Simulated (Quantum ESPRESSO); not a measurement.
Records of electronic-structure calculations.

```xyz
2
Lattice="2.893 0.000 0.000 0.000 2.893 0.000 0.000 0.000 2.893" Properties=species:S:1:pos:R:3 pbc="T T T" subject="AlNi (Pm-3m): from the cell to the phonon bands" method="DFT PBE, scalar-relativistic, plane waves, GBRV ultrasoft pseudopotentials" program="Quantum ESPRESSO 7.5" settings_of_one_run="cutoff 45 Ry, 12×12×12 k-mesh, Marzari-Vanderbilt occupations, smearing width 0.02 Ry, response threshold 1.00e-18, electron phonon on, 3×3×3 q-mesh" notes="The database entry behind the starting cell differs from later determinations by our own check (about 0.2 % short). This run has no spin polarisation, although Ni can carry a moment. These are harmonic frequencies at zero temperature: anharmonic shifts and linewidths and thermal expansion are left out. In a metal the frequencies hang on the k mesh and the smearing, most of all near Kohn anomalies. The runs are without spin polarisation, although the cell has an odd electron count or an open d or f shell, so a magnetic state was not tested. The q mesh stands for a supercell only 8.7 Å across, so branches between the solved wavevectors are rough." space_group_after_relaxation="Pm-3m" volume_per_atom="12.1 Å³" highest_optical_zone_centre_mode_no_lo_to_term="289.6 cm⁻¹" q_mesh="3×3×3" lowest_mode_on_the_q_mesh_acoustic_ones_at_the_zone_centre_apart="97.1 cm⁻¹" zero_point_energy_per_atom="41.5 meV" heat_capacity_at_300_k="22.4 J/(mol atoms K)" vibrational_entropy_at_300_k="26.8 J/(mol atoms K)" imaginary_modes_on_the_q_mesh="none"
Al    0.000    0.000    0.000
Ni    1.447    1.447    1.447
```

Measured cost of this study's runs, whether or not they are used above (PBE, AlNi, 2 atoms), on shared hosts:

| program | run | k-mesh | cutoff | q-mesh | hardware | runs | wall time |
| --- | --- | --- | --- | --- | --- | --- | --- |
| Quantum ESPRESSO's pw.x | SCF | 6×6×6 | 45 Ry | – | 4 MPI ranks of Arm Neoverse V1 | 1 | 3.2 s |
| Quantum ESPRESSO's pw.x | cell relaxation | 12×12×12 | 54 Ry | – | 4 MPI ranks of Arm Neoverse V1 | 1 | 31 s |
| Quantum ESPRESSO's pw.x | SCF | 12×12×12 | 45 Ry | – | 4 MPI ranks of Arm Neoverse V1 | 3 | 11 to 21 s each |
| Quantum ESPRESSO's pw.x | SCF | 24×24×24 | 45 Ry | – | 4 MPI ranks of Arm Neoverse V1 | 1 | 42 s |
| Quantum ESPRESSO's ph.x | phonons by linear response | 12×12×12 | 45 Ry | 3×3×3 | 4 MPI ranks of Arm Neoverse V1 | 1 | 23 min |
| Quantum ESPRESSO's q2r.x | real-space force constants | 12×12×12 | 45 Ry | 3×3×3 | 1 thread of Arm Neoverse V1 | 1 | 0.48 s |
| Quantum ESPRESSO's matdyn.x | phonon dispersion | 12×12×12 | 45 Ry | 3×3×3 | 1 thread of Arm Neoverse V1 | 1 | 0.47 s |
| Quantum ESPRESSO's matdyn.x | phonon density of states, Eliashberg function | 12×12×12 | 45 Ry | 3×3×3 | 1 thread of Arm Neoverse V1 | 1 | 20 s |
| Quantum ESPRESSO's dynmat.x | zone-centre modes, IR and Raman | 12×12×12 | 45 Ry | – | 1 thread of Arm Neoverse V1 | 1 | 0.46 s |

Each time is that of one step. Some steps read the files of earlier runs, which need not all be listed here.

[Host names and launcher messages were left out of these logs when they were recorded.]

[Logs are printed without paths, hosts, clocks, repeated set-up lines and the standing remarks that a program may print on its own settings, such as how far it seeks lower states.]

[Hosts, paths, dates, database ids (printed as entryN), source tags and the programs' standing remarks are cut or masked in the printed files.]
